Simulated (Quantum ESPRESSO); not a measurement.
# CsFeO2 (Fd-3m): the Fe K absorption edge

What does one-electron theory with a core hole give for the Fe K edge of CsFeO2 (Fd-3m)?

Program: Quantum ESPRESSO 7.5. Level of theory: X-ray absorption near-edge structure, plane-wave PAW LDA+U, one-electron final states by a Lanczos continued fraction. Results are calculated unless marked as measured.

## 1. The starting structure

It takes space group Fd-3m (No. 227, cubic). Conventional cell: a = 8.601 Å, b = 8.601 Å, c = 8.601 Å, α = 90.00°, β = 90.00°, γ = 90.00°. Nearest to Cs lie 12 O at 3.57 Å and 4 Cs at 3.72 Å and 4 Fe at 3.72 Å. Nearest to Fe lie 4 O at 1.86 Å. O has 2 Fe at 1.86 Å and 6 Cs at 3.57 Å nearest. Farther neighbours and most contacts between anions are not listed.

## 2. The field without a hole

A plain self-consistent run shows whether there is a gap and which moments survive; both decide the set-up of the core-hole run.

The PAW data sets are made with ld1.x, with reconstruction data.

Input file scf.in:

```
&control
   calculation='scf', prefix='x', pseudo_dir='../pp', outdir='tmp', tprnfor=.true.
/
&system
   ibrav=0, nat=8, ntyp=4, nbnd=35
   ecutwfc=52, ecutrho=360
   occupations='smearing', smearing='mv', degauss=0.015
   nspin=2
   starting_magnetization(2)=0.50
   starting_magnetization(3)=-0.50
/
&electrons
   conv_thr=8.0e-08, electron_maxstep=120
   mixing_beta=0.3, mixing_mode='local-TF'
/
ATOMIC_SPECIES
Cs 1.0 Cs.lda-spn-kjpaw.UPF
Fe3 1.0 Fe.lda-n-kjpaw.UPF
Fe2 1.0 Fe.lda-n-kjpaw.UPF
O 1.0 O.lda-n-kjpaw.UPF
CELL_PARAMETERS angstrom
  0.00000000 4.30062518 4.30062518
  4.30062518 0.00000000 4.30062518
  4.30062518 4.30062518 0.00000000
ATOMIC_POSITIONS crystal
Cs   0.50000000 0.50000000 0.50000000
Cs   0.75000000 0.75000000 0.75000000
Fe3  0.00000000 0.00000000 0.00000000
Fe2  0.25000000 0.25000000 0.25000000
O    0.12500000 0.12500000 0.12500000
O    0.12500000 0.12500000 0.62500000
O    0.12500000 0.62500000 0.12500000
O    0.62500000 0.12500000 0.12500000
K_POINTS automatic
6 6 6 0 0 0
HUBBARD (ortho-atomic)
U Fe3-3d 5.3
U Fe2-3d 5.3
```

Started as:

```
> OMP_NUM_THREADS=1 mpirun --oversubscribe --bind-to none -np 4 pw.x -nk 4 -in scf.in > scf.out
```

Output:

```text
     [... banner and references ...]
using ibrav=0 with symmetry is DISCOURAGED, use correct ibrav instead

     G-vector sticks info
     --------------------

     Using Slab Decomposition

     bravais-lattice index     =            0
     lattice parameter (alat)  =      11.4933  a.u.
     unit-cell volume          =    1073.5478 (a.u.)^3
     number of atoms/cell      =            8
     number of atomic types    =            4
     number of electrons       =        58.00
     number of Kohn-Sham states=           35
     kinetic-energy cutoff     =      52.0000  Ry
     charge density cutoff     =     360.0000  Ry
     scf convergence threshold =      8.0E-08
     mixing beta               =       0.3000
     number of iterations used =            8  local-TF  mixing
     Exchange-correlation= SLA  PZ   NOGX NOGC
                           (   1   1   0   0   0   0   0)
     Hubbard projectors: ortho-atomic
     Hubbard parameters of DFT+U (Dudarev formulation) in eV:
     U(Fe3-3d) =  5.3000
     U(Fe2-3d) =  5.3000

     Internal variables: lda_plus_u =T, lda_plus_u_kind = 0

     Internal variables: orbital_resolved =F, hub_pot_fix =F, apply_U = F

     celldm(1)=  11.493319  celldm(2)=   0.000000  celldm(3)=   0.000000
     celldm(4)=   0.000000  celldm(5)=   0.000000  celldm(6)=   0.000000

     crystal axes: (cart. coord. in units of alat)
               a(1) = (   0.000000   0.707107   0.707107 )
               a(2) = (   0.707107   0.000000   0.707107 )
               a(3) = (   0.707107   0.707107   0.000000 )

     reciprocal axes: (cart. coord. in units 2 pi/alat)
               b(1) = ( -0.707107  0.707107  0.707107 )
               b(2) = (  0.707107 -0.707107  0.707107 )
               b(3) = (  0.707107  0.707107 -0.707107 )

     PseudoPot. #1 for Cs:     Pseudo is Projector augmented-wave + core cor, Zval =  9.0

     PseudoPot. #2 for Fe:     Pseudo is Projector augmented-wave + core cor, Zval =  8.0

     PseudoPot. #3 for Fe:     Pseudo is Projector augmented-wave + core cor, Zval =  8.0

     ../pp/O.lda-n-kjpaw.UPF
     Pseudo is Projector augmented-wave + core cor, Zval =  6.0
     Shape of augmentation charge: PSQ
     Using radial grid of 1095 points,  4 beta functions with:
                l(1) =   0
                l(2) =   0
                l(3) =   1
                l(4) =   1
     Q(r) pseudized with 0 coefficients

     atomic species   valence    mass     pseudopotential
     Cs                9.00     1.00000     Cs( 1.00)
     Fe3               8.00     1.00000     Fe( 1.00)
     Fe2               8.00     1.00000     Fe( 1.00)
     O                 6.00     1.00000     O ( 1.00)

     Starting magnetic structure
     atomic species   magnetization
     Cs              0.000
     Fe3             0.500
     Fe2            -0.500
     O               0.000

     24 Sym. Ops. (no inversion) found

   Cartesian axes

     site n.     atom                  positions (alat units)
         1        Cs     tau(   1) = (   0.7071068   0.7071068   0.7071068  )
         2        Cs     tau(   2) = (   1.0606602   1.0606602   1.0606602  )
         3        Fe3    tau(   3) = (   0.0000000   0.0000000   0.0000000  )
         4        Fe2    tau(   4) = (   0.3535534   0.3535534   0.3535534  )
         5        O      tau(   5) = (   0.1767767   0.1767767   0.1767767  )
         6        O      tau(   6) = (   0.5303301   0.5303301   0.1767767  )
         7        O      tau(   7) = (   0.5303301   0.1767767   0.5303301  )
         8        O      tau(   8) = (   0.1767767   0.5303301   0.5303301  )

     number of k points=    16  Marzari-Vanderbilt smearing, width (Ry)=  0.0150
                       cart. coord. in units 2pi/alat
        k(    1) = (   0.0000000   0.0000000   0.0000000), wk =   0.0046296
        k(    2) = (   0.1178511   0.1178511  -0.1178511), wk =   0.0370370
[...]
absolute magnetization    =     8.22 Bohr mag/cell

     iteration # 25     ecut=    52.00 Ry     beta= 0.30
     Davidson diagonalization with overlap
     ethr =  2.43E-10,  avg # of iterations =  3.8

     total energy              =   -1244.21222636 Ry
     estimated scf accuracy    <       0.00000012 Ry

     total magnetization       =     0.00 Bohr mag/cell
     absolute magnetization    =     8.22 Bohr mag/cell

     iteration # 26     ecut=    52.00 Ry     beta= 0.30
     Davidson diagonalization with overlap
     ethr =  2.11E-10,  avg # of iterations =  5.0

     Magnetic moment per site  (integrated on atomic sphere of radius R)
     atom   1 (R=0.242)  charge=  7.3947  magn=  0.0058
     atom   2 (R=0.242)  charge=  7.3947  magn= -0.0058
     atom   3 (R=0.126)  charge=  4.9897  magn=  3.5417
     atom   4 (R=0.126)  charge=  4.9897  magn= -3.5417
     atom   5 (R=0.126)  charge=  5.0945  magn=  0.0000
     atom   6 (R=0.126)  charge=  5.0945  magn=  0.0000
     atom   7 (R=0.126)  charge=  5.0945  magn=  0.0000
     atom   8 (R=0.126)  charge=  5.0945  magn=  0.0000

     End of self-consistent calculation

     =================== HUBBARD OCCUPATIONS ===================
     ------------------------ ATOM    3 ------------------------
     Tr[ns(  3)] (up, down, total) =   4.93105  1.05372  5.98477
     Atomic magnetic moment for atom   3 =   3.87734
[...]
SPIN  2
     eigenvalues:
[...]
eigenvectors (columns):
[...]
occupation matrix ns (before diag.):
[...]
------------------------ ATOM    4 ------------------------
     Tr[ns(  4)] (up, down, total) =   1.05372  4.93105  5.98477
     Atomic magnetic moment for atom   4 =  -3.87733
     SPIN  1
     eigenvalues:
[...]
eigenvectors (columns):
[...]
occupation matrix ns (before diag.):
[...]
SPIN  2
     eigenvalues:
[...]
eigenvectors (columns):
[...]
occupation matrix ns (before diag.):
[...]
-0.000 -0.000  0.982  0.000  0.000
       0.000  0.000  0.000  0.993 -0.000
       0.000  0.000  0.000 -0.000  0.982

     Number of occupied Hubbard levels =   11.9695

 ------ SPIN UP ------------

          k = 0.0000 0.0000 0.0000 (  6855 PWs)   bands (ev):

   -16.0596 -15.6662 -11.3384 -10.8423 -10.8423 -10.8423  -3.0465  -3.0465
    -3.0465  -2.3820  -2.3820  -2.3820  -1.0511  -1.0511  -1.0511  -1.0136
    -1.0136   0.2138   2.5134   2.5134   2.5134   3.4675   3.4675   4.1123
     4.1123   4.1123   4.6493   4.6493   4.6493   8.2413   8.3195   8.3195
     8.9355   8.9355   8.9355

     [... bands of 31 further k-points ...]

     the Fermi energy is     6.3206 ev

!    total energy              =   -1244.21222640 Ry
     total all-electron energy =    -36804.021691 Ry
     estimated scf accuracy    <       0.00000001 Ry
     smearing contrib. (-TS)   =       0.00000000 Ry
     internal energy E=F+TS    =   -1244.21222640 Ry

     The total energy is F=E-TS. E is the sum of the following terms:
     one-electron contribution =    -110.07189760 Ry
     hartree contribution      =      97.38572069 Ry
     xc contribution           =    -132.11952582 Ry
     ewald contribution        =    -209.59980206 Ry
     Hubbard energy            =       0.34716613 Ry
     one-center paw contrib.   =    -890.15388775 Ry

     total magnetization       =    -0.00 Bohr mag/cell
     absolute magnetization    =     8.22 Bohr mag/cell

     convergence has been achieved in  26 iterations

     Forces acting on atoms (cartesian axes, Ry/au):

     atom    1 type  1   force =     0.00000000    0.00000000   -0.00000000
     atom    2 type  1   force =    -0.00000000    0.00000000    0.00000000
     atom    3 type  2   force =    -0.00000000   -0.00000000    0.00000000
     atom    4 type  3   force =     0.00000000   -0.00000000   -0.00000000
     atom    5 type  4   force =     0.00000014    0.00000014    0.00000014
     atom    6 type  4   force =    -0.00000014   -0.00000014    0.00000014
     atom    7 type  4   force =    -0.00000014    0.00000014   -0.00000014
     atom    8 type  4   force =     0.00000014   -0.00000014   -0.00000014

     Total force =     0.000000     Total SCF correction =     0.000015
     SCF correction compared to forces is large: reduce conv_thr to get better values

     XML data file, charge density, pseudopotentials, collected wavefunctions

=------------------------------------------------------------------------------=
   JOB DONE.
=------------------------------------------------------------------------------=
```

Wall time 4 min (4 MPI ranks of Arm Neoverse V1, shared host); peak memory 0.53 GiB; 16 min of CPU time.

Absorbing atoms carry a label of their own (element plus a letter or digit), as the spectrum program needs them as separate species.

The mesh shows a gap of 3.34 eV, so the hole is first treated in a charged cell, without the excited electron.

Site moments (μB): 0.01, -0.01, 3.54, -3.54, 0.00, 0.00, 0.00, 0.00.

## 3. Spectrum without a core hole, Fe atom 3

This cheap baseline ignores the attraction of the hole: it shows the absorber's empty states as they are in the ground state.

The absorber has 4 O at 1.86 Å (tetrahedral, site symmetry -43m).

Input file xspectra.in:

```
&input_xspectra
   calculation='xanes_dipole', edge='K'
   prefix='x', outdir='tmp', xiabs=2, xe0=6.5339
   xonly_plot=.false., x_save_file='xanes.sav'
   xniter=3000, xcheck_conv=20, xerror=0.005
   xcoordcrys=.false., xepsilon(1)=1, xepsilon(2)=0, xepsilon(3)=0
/
&plot
   xnepoint=413, xemin=-10, xemax=45, terminator=.true., cut_occ_states=.true.
   xgamma=0.4
/
&pseudos
   filecore='../Fe.wfc'
/
&cut_occ
   cut_desmooth=0.1, cut_stepl=0.05, cut_stepu=0.05, cut_ierror=1e-5
/
4 4 4 0 0 0
```

Started as:

```
> OMP_NUM_THREADS=1 mpirun --oversubscribe --bind-to none -np 4 xspectra.x -nk 4 -in xspectra.in > xspectra.out
```

Output:

```text
     [... banner and references ...]
Reading input_file

     calculation: xanes_dipole

     xepsilon  [cartesian coordinates]:   1.000000   0.000000   0.000000

     xonly_plot: FALSE
        => complete calculation: Lanczos + spectrum plot

     filecore (core-wavefunction file): ../Fe.wfc

     main plot parameters:
        cut_occ_states: TRUE
        gamma_mode:  constant
        -> using xgamma [eV]:  0.40
        xemin [eV]: -10.00
        xemax [eV]:  45.00
        xnepoint:  413
        xe0 [eV]:   6.533900 (energy zero read in input file)

[...]
Results of STEP 1 successfully written in x_save_file
     x_save_file name:
     ->  xanes.sav
     x_save_file version:  2

     ... End STEP 1 ...

     ... Begin STEP 2 ...

     The spectrum is calculated using the following parameters:
        xe0 [eV]:    6.5339
        the occupied states are elimintate from the spectrum
        xemin [eV]: -10.00
        xemax [eV]:  45.00
        xnepoint:  413
        constant broadening parameter [eV]:    0.400
        Core level energy [eV]:  -7112.
         (from electron binding energy of neutral atoms in X-ray data booklet)

     Cross-section successfully written in xanes.dat

     ... End STEP 2 ...

                                END JOB XSpectra
```

Elapsed: 2.6 min, on 4 MPI ranks; peak memory 0.41 GiB; 11 min of CPU time.

The core hole lives too briefly for so narrow a line (tabulated full width 1.2 eV). The run keeps xgamma small, and the tables are broadened afterwards: Lorentzian half width 0.62 eV up to 4 eV, rising linearly to 1.75 eV at 25 eV (not a setting of the program: the run's 0.4 eV curve was folded afterwards with a further Lorentzian).

The Fe K spectrum, Fe atom 3, no core hole (energy from the lowest empty level; intensity scaled to a mean of 1 over the first 20 eV; folded afterwards to Lorentzian half width 0.62 eV up to 4 eV, rising linearly to 1.75 eV at 25 eV; the points at xe0, where the cut of filled states can leave a spike, are interpolated):

| E (eV) | intensity |
| --- | --- |
| -2.0 | 0.08 |
| -1.4 | 0.10 |
| -0.8 | 0.15 |
| -0.2 | 0.29 |
| 0.4 | 0.47 |
| 1.0 | 0.36 |
| 1.6 | 0.25 |
| 2.2 | 0.21 |
| 2.8 | 0.20 |
| 3.4 | 0.22 |
| 4.0 | 0.26 |
| 4.6 | 0.32 |
| 5.2 | 0.36 |
| 5.8 | 0.43 |
| 6.4 | 0.49 |
| 7.0 | 0.60 |
| 7.6 | 0.75 |
| 8.2 | 0.85 |
| 8.8 | 0.87 |
| 9.4 | 0.92 |
| 10.0 | 1.04 |
| 10.6 | 1.26 |
| 11.2 | 1.59 |
| 11.8 | 1.84 |
| 12.4 | 1.94 |
| 13.0 | 1.87 |
| 13.6 | 1.67 |
| 14.2 | 1.50 |
| 14.8 | 1.42 |
| 15.4 | 1.42 |
| 16.0 | 1.49 |
| 16.6 | 1.53 |
| 17.2 | 1.49 |
| 17.8 | 1.44 |
| 18.4 | 1.37 |
| 19.0 | 1.31 |
| 19.6 | 1.29 |
| 20.2 | 1.33 |
| 20.8 | 1.37 |
| 21.4 | 1.42 |
| 22.0 | 1.47 |
| 22.6 | 1.53 |
| 23.2 | 1.59 |
| 23.8 | 1.63 |
| 24.4 | 1.67 |
| 25.0 | 1.70 |
| 25.6 | 1.72 |
| 26.2 | 1.74 |
| 26.8 | 1.74 |
| 27.4 | 1.75 |
| 28.0 | 1.75 |
| 28.6 | 1.74 |
| 29.2 | 1.68 |
| 29.8 | 1.58 |
| 30.4 | 1.49 |
| 31.0 | 1.43 |
| 31.6 | 1.38 |

Main maxima below 30 eV (height): 0.5 eV (0.48), 12.5 eV (1.94), 16.5 eV (1.53) and 28.0 eV (1.75). A K edge sees empty p states. The weak features of the first eV are p character mixed into the empty d bands; the main 4p edge lies above them.

## 4. Cell without a hole, the energy reference

The photon energy needs a difference of total energies, so the cell and mesh of the coming hole run are first run without a hole.

scf.in, as its differences from that of step 2:

```diff
@@ -6,3 +6,3 @@
    ecutwfc=52, ecutrho=360
-   occupations='smearing', smearing='mv', degauss=0.015
+   occupations='smearing', smearing='gaussian', degauss=0.003
    nspin=2
@@ -17,3 +17,3 @@
 Cs 1.0 Cs.lda-spn-kjpaw.UPF
-Fe3 1.0 Fe.lda-n-kjpaw.UPF
+Fe 1.0 Fe.lda-n-kjpaw.UPF
 Fe2 1.0 Fe.lda-n-kjpaw.UPF
@@ -27,3 +27,3 @@
 Cs   0.75000000 0.75000000 0.75000000
-Fe3  0.00000000 0.00000000 0.00000000
+Fe   0.00000000 0.00000000 0.00000000
 Fe2  0.25000000 0.25000000 0.25000000
@@ -34,5 +34,5 @@
 K_POINTS automatic
-6 6 6 0 0 0
+4 4 4 0 0 0
 HUBBARD (ortho-atomic)
-U Fe3-3d 5.3
+U Fe-3d 5.3
 U Fe2-3d 5.3
```

Started as:

```
> OMP_NUM_THREADS=1 mpirun --oversubscribe --bind-to none -np 4 pw.x -nk 4 -in scf.in > scf.out
```

Output:

```text
     [... banner and references ...]
[banner, memory and clock lines left out]
using ibrav=0 with symmetry is DISCOURAGED, use correct ibrav instead

     G-vector sticks info

     bravais-lattice index     =            0
     lattice parameter (alat)  =      11.4933  a.u.
     unit-cell volume          =    1073.5478 (a.u.)^3
     number of atoms/cell      =            8
     number of atomic types    =            4
[...]
atom    3 type  2   force =    -0.00000000   -0.00000000   -0.00000000
[...]
atom    7 type  4   force =    -0.00000285    0.00000285   -0.00000285
     atom    8 type  4   force =     0.00000285   -0.00000285   -0.00000285

     Total force =     0.000010     Total SCF correction =     0.000018
     SCF correction compared to forces is large: reduce conv_thr to get better values

     XML data file, charge density, pseudopotentials, collected wavefunctions
[key lines of the parts left out:]
!    total energy              =   -1244.21222084 Ry
total magnetization       =     0.00 Bohr mag/cell
the Fermi energy is     6.9741 ev
convergence has been achieved in  33 iterations
```

Run time: 3.1 min. Hardware: 4 MPI ranks; peak memory 0.51 GiB.

Reference energy: -500744.225 eV with the cores included.

## 5. The atom with a core hole

The frozen core must hold the hole, so the absorber gets a data set of its own.

Input file Fe.lda-n-kjpaw-1sch.ld1.in:

```
&input
   title='Fe', zed=26., rel=1, iswitch=3, dft='PZ',
   config='1s1 2s2 2p6 3s2 3p6 4s1.7 4p0 3d7.3'
/
&inputp
   file_pseudopw='Fe.lda-n-kjpaw-1sch.UPF', author='',
   lpaw=.true.,
   pseudotype=3,
   lloc=-1,
   rcloc=2.1,
   which_augfun='PSQ',
   rmatch_augfun_nc=.true.,
   nlcc=.true.,
   new_core_ps=.true.,
   rcore=1.2,
   tm=.true.,
   zval=9,
   lgipaw_reconstruction=.true., use_paw_as_gipaw=.true.
/
6
4S  1  0  1.70  0.00  1.30  2.20  0.0
4S  1  0  0.00  6.00  1.30  2.20  0.0
4P  2  1  0.00  0.00  1.30  2.20  0.0
4P  2  1  0.00  6.00  1.30  2.20  0.0
3D  3  2  7.30  0.00  1.30  1.80  0.0
3D  3  2  0.00  0.05  1.30  1.80  0.0
```

Started as:

```
> ld1.x < Fe.lda-n-kjpaw-1sch.ld1.in > Fe.lda-n-kjpaw-1sch.ld1.out
```

Output:

```text
     [... banner and references ...]
PAW data will be used for GIPAW calculation
     --------------------------- All-electron run ----------------------------

     Fe
     scalar relativistic calculation

     atomic number is 26.00
     dft =PZ   lsd =0 sic =0 latt =0  beta=0.20 tr2=1.0E-14
     Exchange-correlation= PZ
                           (   1   1   0   0   0   0   0)
     mesh =1191 r(mesh) = 101.18024 a.u. xmin = -7.00 dx = 0.01250
     1 Ry =  13.60569312 eV, c = 137.03599908

     n l     nl                  e(Ry)          e(Ha)          e(eV)
     1 0     1S 1( 1.00)      -534.5135      -267.2567     -7272.4265
     2 0     2S 1( 2.00)       -64.1625       -32.0812      -872.9747
     2 1     2P 1( 6.00)       -56.2678       -28.1339      -765.5629
[...]
final scf error:  2.6E-15 reached in  28 iterations

     Etot =   -2017.132461 Ry,   -1008.566231 Ha,  -27444.485255 eV

     Ekin =    2036.067754 Ry,    1018.033877 Ha,   27702.113038 eV
     Encl =   -4959.580555 Ry,   -2479.790277 Ha,  -67478.531049 eV
     Eh   =     999.871216 Ry,     499.935608 Ha,   13603.940925 eV
     Exc  =     -93.490876 Ry,     -46.745438 Ha,   -1272.008169 eV

     normalization and overlap integrals

     s(1S/1S) =  1.000000  <r> =   0.0579  <r2> =    0.0045  r(max) =   0.0380
     s(1S/2S) = -0.003285
     s(1S/3S) = -0.001214
     s(1S/4S) = -0.000296
     s(2S/2S) =  1.000000  <r> =   0.2600  <r2> =    0.0798  r(max) =   0.2186
[...]
s(2P/2P) =  1.000000  <r> =   0.2260  <r2> =    0.0627  r(max) =   0.1724
     s(2P/3P) = -0.000572
     s(2P/4P) = -0.000089
     s(3S/3S) =  1.000000  <r> =   0.7877  <r2> =    0.7176  r(max) =   0.6817
[...]
Ekin =    2036.067754 Ry,    1018.033877 Ha,   27702.113038 eV
     Encl =   -4959.580555 Ry,   -2479.790277 Ha,  -67478.531049 eV
     Eh   =     999.871216 Ry,     499.935608 Ha,   13603.940925 eV
     Exc  =     -93.490876 Ry,     -46.745438 Ha,   -1272.008169 eV

     normalization and overlap integrals

[...]
s(2S/4S) = -0.000169
     s(2P/2P) =  1.000000  <r> =   0.2260  <r2> =    0.0627  r(max) =   0.1724
     s(2P/3P) = -0.000572
     s(2P/4P) = -0.000089
     s(3S/3S) =  1.000000  <r> =   0.7877  <r2> =    0.7176  r(max) =   0.6817
     s(3S/4S) = -0.000098
     s(3P/3P) =  1.000000  <r> =   0.8212  <r2> =    0.7977  r(max) =   0.6817
     s(3P/4P) = -0.000054
     s(4S/4S) =  1.000000  <r> =   2.9772  <r2> =   10.3591  r(max) =   2.3795
     s(4P/4P) =  1.000000  <r> =   4.4256  <r2> =   23.6911  r(max) =   3.3348
     s(3D/3D) =  1.000000  <r> =   1.0930  <r2> =    1.6401  r(max) =   0.6649

     ------------------------ End of All-electron run ------------------------

     ---------------------- Testing the pseudopotential ----------------------

     Fe
     scalar relativistic calculation

     atomic number is 26.00   valence charge is  9.00
     dft = SLA  PZ   NOGX NOGC   lsd =0 sic =0 latt =0  beta=0.20 tr2=1.0E-14
     mesh =1191 r(mesh) = 101.18024 xmin = -7.00 dx = 0.01250

     n l     nl             e AE (Ry)        e PS (Ry)    De AE-PS (Ry)
[...]
2 1     4P   1( 0.00)       -0.09387       -0.09387        0.00000
     3 2     3D   1( 7.30)       -0.54324       -0.54324        0.00000

     eps = 2.0E-15  iter =  4

     Etot =   -2017.132461 Ry,   -1008.566231 Ha,  -27444.485255 eV
     Etotps =  -136.561807 Ry,     -68.280903 Ha,   -1858.018033 eV

     Ekin =     119.187971 Ry,      59.593985 Ha,    1621.634954 eV
     Encl =    -219.122475 Ry,    -109.561237 Ha,   -2981.313148 eV
     Ehrt =      56.863568 Ry,      28.431784 Ha,     773.668251 eV
     Ecxc =     -93.490870 Ry,     -46.745435 Ha,   -1272.008090 eV
     (Ecc =     -15.854693 Ry,      -7.927347 Ha,    -215.714093 eV)

     ---------------------- End of pseudopotential test ----------------------
```

The job ended after 0.77 s (1 MPI rank; peak memory 0.13 GiB).

Removing the core electron and adding it to the valence shell costs the free atom 7119.6 eV.

(Part 1 of 3 ends here.)

[Banner, clock and machine lines of the logs are left out without a mark of their own.]

[Logs are printed without paths, hosts, clocks, repeated set-up lines and the standing remarks that a program may print on its own settings, such as how far it seeks lower states.]

[Hosts, paths, dates, database ids (printed as entryN), source tags and the programs' standing remarks are cut or masked in the printed files.]

[Lists of maxima count a maximum above −3 eV only where it reaches 4 % of the highest in the window and stands out from its surroundings by 2 % of it (1.5 % where it reaches 55 %); shoulders and weaker maxima are passed over, and of the rest the first, up to two pre-edge ones and the few strongest are named.]
